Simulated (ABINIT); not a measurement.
## Beyond one shot: TiO2 (Anatase)

Wanted: G0W0 and self-consistent gaps of TiO2 (Anatase), with the cost of the cycles.

Main program and level: ABINIT 10.8.3; PBE and many-body steps on it, plane waves.

**The experiments to reproduce.**

- Gap 3.18 ± 0.03 eV: direct optical gap from Kubelka-Munk plot; UV-Vis diffuse reflectance; 300 K; powder (“Effect of Ethylene Glycol: Citric Acid Molar Ratio and pH on the Morphology, Vibrational, Optical and Electronic Properties of TiO2 and CuO Powders Synthesized by Pechini Method”, 2022, pmc:9369947).

- Gap 3.4 ± 0.1 eV: optical gap from Tauc plot; same value reported for all heat treatments; UV-Vis transmittance and reflectance, Tauc plot; film (30 nm polycrystalline film on fused silica, ALD at 150 C, crystallised by air anneal at 300-500 C) (“Optimization of Photogenerated Charge Carrier Lifetimes in ALD Grown TiO2 for Photonic Applications”, 2020, pmc:7466613).

- Gap 3.98 eV: direct quasiparticle gap around Gamma; experiment quoted from earlier work; bulk crystal (anatase, value from earlier experiment) (quoted in “Giant exciton Mott density in anatase TiO2”, 2020, arxiv:2007.10051).

- Gap 3.3 eV: optical gap from Kubelka-Munk plot; UV-vis diffuse reflectance; powder (commercial anatase powder) (“Structure, light absorption properties and photocatalytic activity of carbon-containing titania nanocomposites synthesized via a facile sol–gel method”, 2022, pmc:9404286).

- Gap 3.17 eV: gap from valence band edge and flat band potential; valence-band XPS and Mott-Schottky plots; film (“Enhancement of Titania Photoanode Performance by Sandwiching Copper between Two Titania Layers”, 2020, pmc:7579609).

This is a selection; 13 further reports are not listed.

## Step 1: Set-up

It takes space group I4_1/amd (No. 141, tetragonal). The conventional cell has a = 3.784 Å, b = 3.784 Å, c = 9.515 Å, α = 90.00°, β = 90.00°, γ = 90.00°. Nearest to Ti lie 6 O at 1.93 to 1.98 Å. Nearest to O lie 3 Ti at 1.93 to 1.98 Å. Farther neighbours and most contacts between anions are not listed.

Structure file:

```cif
data_structure
_symmetry_space_group_name_H-M 'I4_1/amd:1'
_symmetry_Int_Tables_number 141
_cell_length_a 3.7842
_cell_length_b 3.7842
_cell_length_c 9.5146
_cell_angle_alpha 90.000
_cell_angle_beta 90.000
_cell_angle_gamma 90.000
_cell_volume 136.25
loop_
_atom_site_label
_atom_site_type_symbol
_atom_site_symmetry_multiplicity
_atom_site_Wyckoff_symbol
_atom_site_fract_x
_atom_site_fract_y
_atom_site_fract_z
_atom_site_occupancy
Ti1 Ti 4 a 0.00000 0.00000 0.00000 1
O1 O 8 e 0.00000 0.00000 0.20810 1
```

The cell and positions come from the Crystallography Open Database and are kept as given unless a step says otherwise.

## Step 2: Empty states on the mesh, 4×4×4 mesh, 116 bands

This step: ABINIT 10.8.3; DFT, PBE, plane waves, norm-conserving pseudopotentials.

The sums over transitions need many empty states on a uniform mesh; this step solves for them.

Input file run.abi:

```
acell 3*1.0 Angstrom
rprim 
  -1.892100000000 1.892100000000 4.757300000000
  1.892100000000 -1.892100000000 4.757300000000
  1.892100000000 1.892100000000 -4.757300000000
ntypat 2
znucl 22 8
natom 6
typat 1 1 2 2 2 2
xred 
  0.000000000000 0.000000000000 0.000000000000
  0.750000000000 0.250000000000 0.500000000000
  0.208100000000 0.208100000000 0.000000000000
  0.958100000000 0.458100000000 0.500000000000
  0.541900000000 0.041900000000 0.500000000000
  0.791900000000 0.791900000000 0.000000000000
pp_dirpath "pseudos"
pseudos "Ti.upf, O.upf"
ecut 38
ngkpt 4 4 4
nshiftk 1
shiftk 0 0 0
kptopt 1
chksymbreak 0
iscf -2
irdden 1
istwfk *1
nband 116
nbdbuf 10
tolwfr 1e-09
nstep 60
prtvol 0
indata_prefix "in"
outdata_prefix "out"
tmpdata_prefix "tmp"
```

Run with:

```
$ OMP_NUM_THREADS=1 mpirun -n 8 abinit run.abi > log
```

Numbers of over 12 decimals in the logs are rounded to 6 here.

The program printed:

```text
.Version 10.8.3 of ABINIT. v10.8.2 released Aug 2026.

 Symmetries : space group I4_1/a m d (#141); Bravais tI (body-center tetrag.)
[... echo of the input left out ...]
== DATASET  1 ==================================================================
-   mpi_nproc: 8, omp_nthreads: 1 (-1 if OMP is not activated)
-    --> not optimal distribution: autoparal keyword recommended in input file <--

--- !DatasetInfo
iteration_state: {dtset: 1, }
dimensions: {natom: 6, nkpt: 13, mband: 116, nsppol: 1, nspinor: 1, nspden: 1, mpw: 5174, }
[...]
2.07360    2.07360    2.09849    2.09849    2.13804    2.20922    2.23934    2.25230
   2.25735    2.25735    2.26650    2.26650    2.28666    2.32165    2.32499    2.35568
   2.35572    2.36383    2.38831    2.39071
 prteigrs : prtvol=0 or 1, do not print more k-points.

== END DATASET(S) ==============================================================
================================================================================

 -outvars: echo values of variables after computation  --------
            nband         116
             nkpt          13
          spgroup         141
 [... the other variables as echoed above ...]

 Calculation completed.
```

The job ended after 78 s (8 MPI ranks of Arm Neoverse N1, shared host; peak memory 0.76 GiB; 10 min of CPU time).

Numbers from this step:

```
gap                                                           : 2.189 eV
k of the valence top                                          : 0.5, 0.5, 0
k of the conduction bottom                                    : 0, 0, 0
least direct gap                                              : 2.492 eV
k points computed                                             : 13
lowest point of the top converged band, above the valence top : 56.3774 eV
```

On this mesh the gap is 2.189 eV.

The density comes from a self-consistent run that is not shown.

## Step 3: Screening, 4×4×4 mesh, 106 bands, screening to 130.6 eV

The RPA dielectric matrix is built and inverted for each q.

This step: RPA screening on PBE, plane waves, norm-conserving pseudopotentials.

Edit run.abi of step 2 so:

```diff
@@ -24,10 +24,11 @@
 chksymbreak 0
-iscf -2
-irdden 1
 istwfk *1
-nband 116
-nbdbuf 10
-tolwfr 1e-09
-nstep 60
-prtvol 0
+occopt 1
+irdwfk 1
+optdriver 3
+nband 106
+ecuteps 4.8
+inclvkb 2
+awtr 1
+symchi 1
 indata_prefix "in"
```

The program printed:

```text
.Version 10.8.3 of ABINIT. v10.8.2 released Aug 2026.

 Symmetries : space group I4_1/a m d (#141); Bravais tI (body-center tetrag.)
[... echo of the input left out ...]
== DATASET  1 ==================================================================
-   mpi_nproc: 8, omp_nthreads: 1 (-1 if OMP is not activated)

--- !DatasetInfo
iteration_state: {dtset: 1, }
dimensions: {natom: 6, nkpt: 13, mband: 106, nsppol: 1, nspinor: 1, nspden: 1, mpw: 5174, }
cutoff_energies: {ecut:  38.0, pawecutdg:  -1.0, }
electrons: {nelect:   4.80000000E+01, charge:   0.00000000E+00, occopt:   1.00000000E+00, tsmear:   1.00000000E-02, }

 SCREENING: Calculation of the susceptibility and dielectric matrices

 Based on a program developped by R.W. Godby, V. Olevano, G. Onida, and L. Reining.
 Incorporated in ABINIT by V. Olevano, G.-M. Rignanese, and M. Torrent.
.Using double precision arithmetic ; gwpc =  8

[... cell and pseudopotentials left out ...]
--------------------------------------------------------------------------------

 ==== K-mesh for the wavefunctions ====
 Number of points in the irreducible wedge :    13
[... list of points left out ...]
 Together with 16 symmetry operations and time-reversal symmetry
 yields    64 points in the full Brillouin Zone.

 ==== Q-mesh for the screening function ====
 Number of points in the irreducible wedge :    13
[... list of points left out ...]
 Together with 16 symmetry operations and time-reversal symmetry
 yields    64 points in the full Brillouin Zone.

 setmesh: FFT mesh size selected  =    72x   72x   72
          total number of points  =       373248

 vcoul_init : cutoff-mode = AUXILIARY_FUNCTION
 q-points for optical limit:   1
     1)      0.000010    0.000020    0.000030

- screening: taking advantage of time-reversal symmetry
- Maximum band index for partially occupied states nbvw = 24
- Remaining bands to be divided among processors   nbcw = 82
- Number of bands treated by each node ~10

 Number of electrons calculated from density =   48.0000; Expected =   48.0000
 average of density, n =  0.104409
 r_s =    1.3174
 omega_plasma =   31.1690 [eV]

 calculating chi0 at frequencies [eV] :
  1    0.000000E+00    0.000000E+00
  2    0.000000E+00    3.116905E+01

--------------------------------------------------------------------------------
  q-point number  1        q = ( 0.000000, 0.000000, 0.000000) [r.l.u.]
--------------------------------------------------------------------------------
[... chi0 elements left out ...]
 For q-point:  0.000010 0.000020 0.000030
  dielectric constant =   6.6843
  dielectric constant without local fields =   7.0367

  Average fulfillment of the sum rule on Im[epsilon] for q-point    1 :     52.62  [%]
[... wings left out ...]
  q-point number  2        q = ( 0.250000, 0.000000, 0.000000) [r.l.u.]
--------------------------------------------------------------------------------
[... chi0 elements left out ...]
  Average fulfillment of the sum rule on Im[epsilon] for q-point    2 :     63.59  [%]

 [... 11 further q-points ...]
```

It took 25 min on 8 MPI ranks; peak memory 22 GiB.

This step gave:

* ε∞ with local fields, on this mesh, along the program's q direction: 6.684
* the same without local fields: 7.037
* plasma frequency: 31.17 eV
* plane waves in the screening matrix: 213

Local fields lower ε∞ by 5 %.

## Step 4: G0W0

The self-energy is evaluated for the states that the input lists, and the levels follow from it, in one-shot runs by the linearised quasiparticle equation.

This step: G0W0 on PBE, plane waves, norm-conserving pseudopotentials.

Edit run.abi of step 3 so:

```diff
@@ -27,8 +27,19 @@
 irdwfk 1
-optdriver 3
+optdriver 4
 nband 106
+gwcalctyp 0
+ecutsigx 38
+symsigma 1
+nkptgw 3
+kptgw 
+  0.5000000000 0.5000000000 0.0000000000
+  0.0000000000 0.0000000000 0.0000000000
+  -0.2500000000 -0.2500000000 0.2500000000
+bdgw 
+  23 26
+  23 26
+  23 26
 ecuteps 4.8
-inclvkb 2
-awtr 1
-symchi 1
+irdscr 1
+ppmodel 1
 indata_prefix "in"
```

The program printed:

```text
.Version 10.8.3 of ABINIT. v10.8.2 released Aug 2026.

 Symmetries : space group I4_1/a m d (#141); Bravais tI (body-center tetrag.)
[... echo of the input left out ...]
== DATASET  1 ==================================================================
-   mpi_nproc: 8, omp_nthreads: 1 (-1 if OMP is not activated)

--- !DatasetInfo
iteration_state: {dtset: 1, }
dimensions: {natom: 6, nkpt: 13, mband: 106, nsppol: 1, nspinor: 1, nspden: 1, mpw: 5174, }
cutoff_energies: {ecut:  38.0, pawecutdg:  -1.0, }
electrons: {nelect:   4.80000000E+01, charge:   0.00000000E+00, occopt:   1.00000000E+00, tsmear:   1.00000000E-02, }

 SIGMA: Calculation of the GW corrections

 Based on a program developped by R.W. Godby, V. Olevano, G. Onida, and L. Reining.
 Incorporated in ABINIT by V. Olevano, G.-M. Rignanese, and M. Torrent.
.Using double precision arithmetic ; gwpc =  8

[... cell and pseudopotentials left out ...]
--------------------------------------------------------------------------------

 ==== K-mesh for the wavefunctions ====
 Number of points in the irreducible wedge :    13
[... list of points left out ...]
 Together with 16 symmetry operations and time-reversal symmetry
 yields    64 points in the full Brillouin Zone.

 ==== Q-mesh for screening function ====
 Number of points in the irreducible wedge :    13
[... list of points left out ...]
 Together with 16 symmetry operations and time-reversal symmetry
 yields    64 points in the full Brillouin Zone.

 vcoul_init : cutoff-mode = AUXILIARY_FUNCTION
 q-points for optical limit:   1
     1)      0.000010    0.000020    0.000030
 setmesh: FFT mesh size selected  =    72x   72x   72
          total number of points  =       373248

 Number of electrons calculated from density =   48.0000; Expected =   48.0000
 average of density, n =  0.104409
 r_s =    1.3174
 omega_plasma =   31.1690 [eV]

 === KS Band Gaps ===
  >>>> For spin  1
   Minimum direct gap =   2.4917 [eV], located at k-point      :  -0.2500 -0.2500  0.2500
   Fundamental gap    =   2.1887 [eV], Top of valence bands at :   0.5000  0.5000  0.0000
                                       Bottom of conduction at :   0.0000  0.0000  0.0000
 SIGMA fundamental parameters:
 PLASMON POLE MODEL  1
 number of plane-waves for SigmaX                 5117
 number of plane-waves for SigmaC and W            213
 number of plane-waves for wavefunctions          5117
 number of bands                                   106
 number of independent spin polarizations            1
 number of spinorial components                      1
 number of k-points in IBZ                          13
 number of q-points in IBZ                          13
 number of symmetry operations                      16
 number of k-points in BZ                           64
 number of q-points in BZ                           64
 number of frequencies for dSigma/dE                 9
 frequency step for dSigma/dE [eV]                0.25
 number of omega for Sigma on real axis              0
 max omega for Sigma on real axis  [eV]           0.00
 zcut for avoiding poles [eV]                     0.10

 EPSILON^-1 parameters (SCR file):
 dimension of the eps^-1 matrix on file            213
 dimension of the eps^-1 matrix used               213
 number of plane-waves for wavefunctions          5117
 number of bands                                   106
 number of q-points in IBZ                          13
 number of frequencies                               2
 number of real frequencies                          1
 number of imag frequencies                          1

 matrix elements of self-energy operator (all in [eV])

 Perturbative Calculation

--- !SelfEnergy_ee
iteration_state: {dtset: 1, }
kpoint     : [   0.500,    0.500,    0.000, ]
spin       : 1
KS_gap     :    3.429
QP_gap     :    5.200
Delta_QP_KS:    1.771
data: !SigmaeeData |
     Band     E0 <VxcDFT>   SigX SigC(E0)      Z dSigC/dE  Sig(E)    E-E0       E
       23   4.093 -20.082 -24.797   4.993   0.764  -0.308 -19.869   0.213   4.305
       24   4.093 -20.082 -24.797   4.993   0.764  -0.308 -19.869   0.213   4.305
       25   7.522 -21.007 -12.455  -5.978   0.771  -0.298 -19.023   1.984   9.506
       26   7.522 -21.007 -12.455  -5.978   0.771  -0.298 -19.023   1.984   9.506

--- !SelfEnergy_ee
iteration_state: {dtset: 1, }
kpoint     : [   0.000,    0.000,    0.000, ]
spin       : 1
KS_gap     :    2.617
QP_gap     :    4.218
Delta_QP_KS:    1.601
data: !SigmaeeData |
     Band     E0 <VxcDFT>   SigX SigC(E0)      Z dSigC/dE  Sig(E)    E-E0       E
       23   3.664 -19.550 -24.420   5.045   0.762  -0.312 -19.417   0.134   3.798
       24   3.664 -19.550 -24.420   5.045   0.762  -0.312 -19.417   0.134   3.798
[...]
--- !SelfEnergy_ee
iteration_state: {dtset: 1, }
kpoint     : [  -0.250,   -0.250,    0.250, ]
spin       : 1
KS_gap     :    2.492
QP_gap     :    4.051
Delta_QP_KS:    1.559
data: !SigmaeeData |
     Band     E0 <VxcDFT>   SigX SigC(E0)      Z dSigC/dE  Sig(E)    E-E0       E
[...]
24   3.893 -20.281 -24.945   4.927   0.766  -0.305 -20.079   0.202   4.095
       25   6.385 -19.488 -11.831  -5.414   0.785  -0.274 -17.727   1.761   8.145
       26   6.912 -20.310 -12.031  -5.837   0.777  -0.286 -18.411   1.898   8.810

== END DATASET(S) ==============================================================
================================================================================

 -outvars: echo values of variables after computation  --------
           etotal      0.0000000000E+00
            nband         106
             nkpt          13
          spgroup         141
 [... the other variables as echoed above ...]

 Calculation completed.
```

It took 47 s on 8 MPI ranks; peak memory 10 GiB.

Numbers from this step:

```
G0W0 gap on the points computed              : 3.711 eV
starting gap on the mesh                     : 2.189 eV
k of the valence top                         : 0.5, 0.5, 0
k of the conduction bottom                   : 0, 0, 0
Z at the valence top                         : 0.764
Z at the conduction bottom                   : 0.786
least direct G0W0 gap on the computed points : 4.05 eV
```

The gap on the mesh goes from 2.19 eV to 3.71 eV, a correction of +1.52 eV.

(Part 1 of 2 ends here.)

[Paths, hosts, dates, memory and timing lines, banners, echoed tables and standing remarks are left out of the program output.]

[Logs are printed without paths, hosts, clocks, repeated set-up lines and the standing remarks that a program may print on its own settings, such as how far it seeks lower states.]

[Runs of the session that timed out or met a known fault of the program may be left out.]

[Hosts, paths, dates, database ids (printed as entryN), source tags and the programs' standing remarks are cut or masked in the printed files.]

[G0W0 gaps are taken among the corrected bands and points alone; a level outside them can change the order at an edge.]

[Where the unnamed code stands beside ABINIT at settings called matched, ABINIT's density can come from a denser mesh and the files from another edition; pairs whose starting gaps differed by over 0.03 eV were left out, so agreement reads better than it is.]
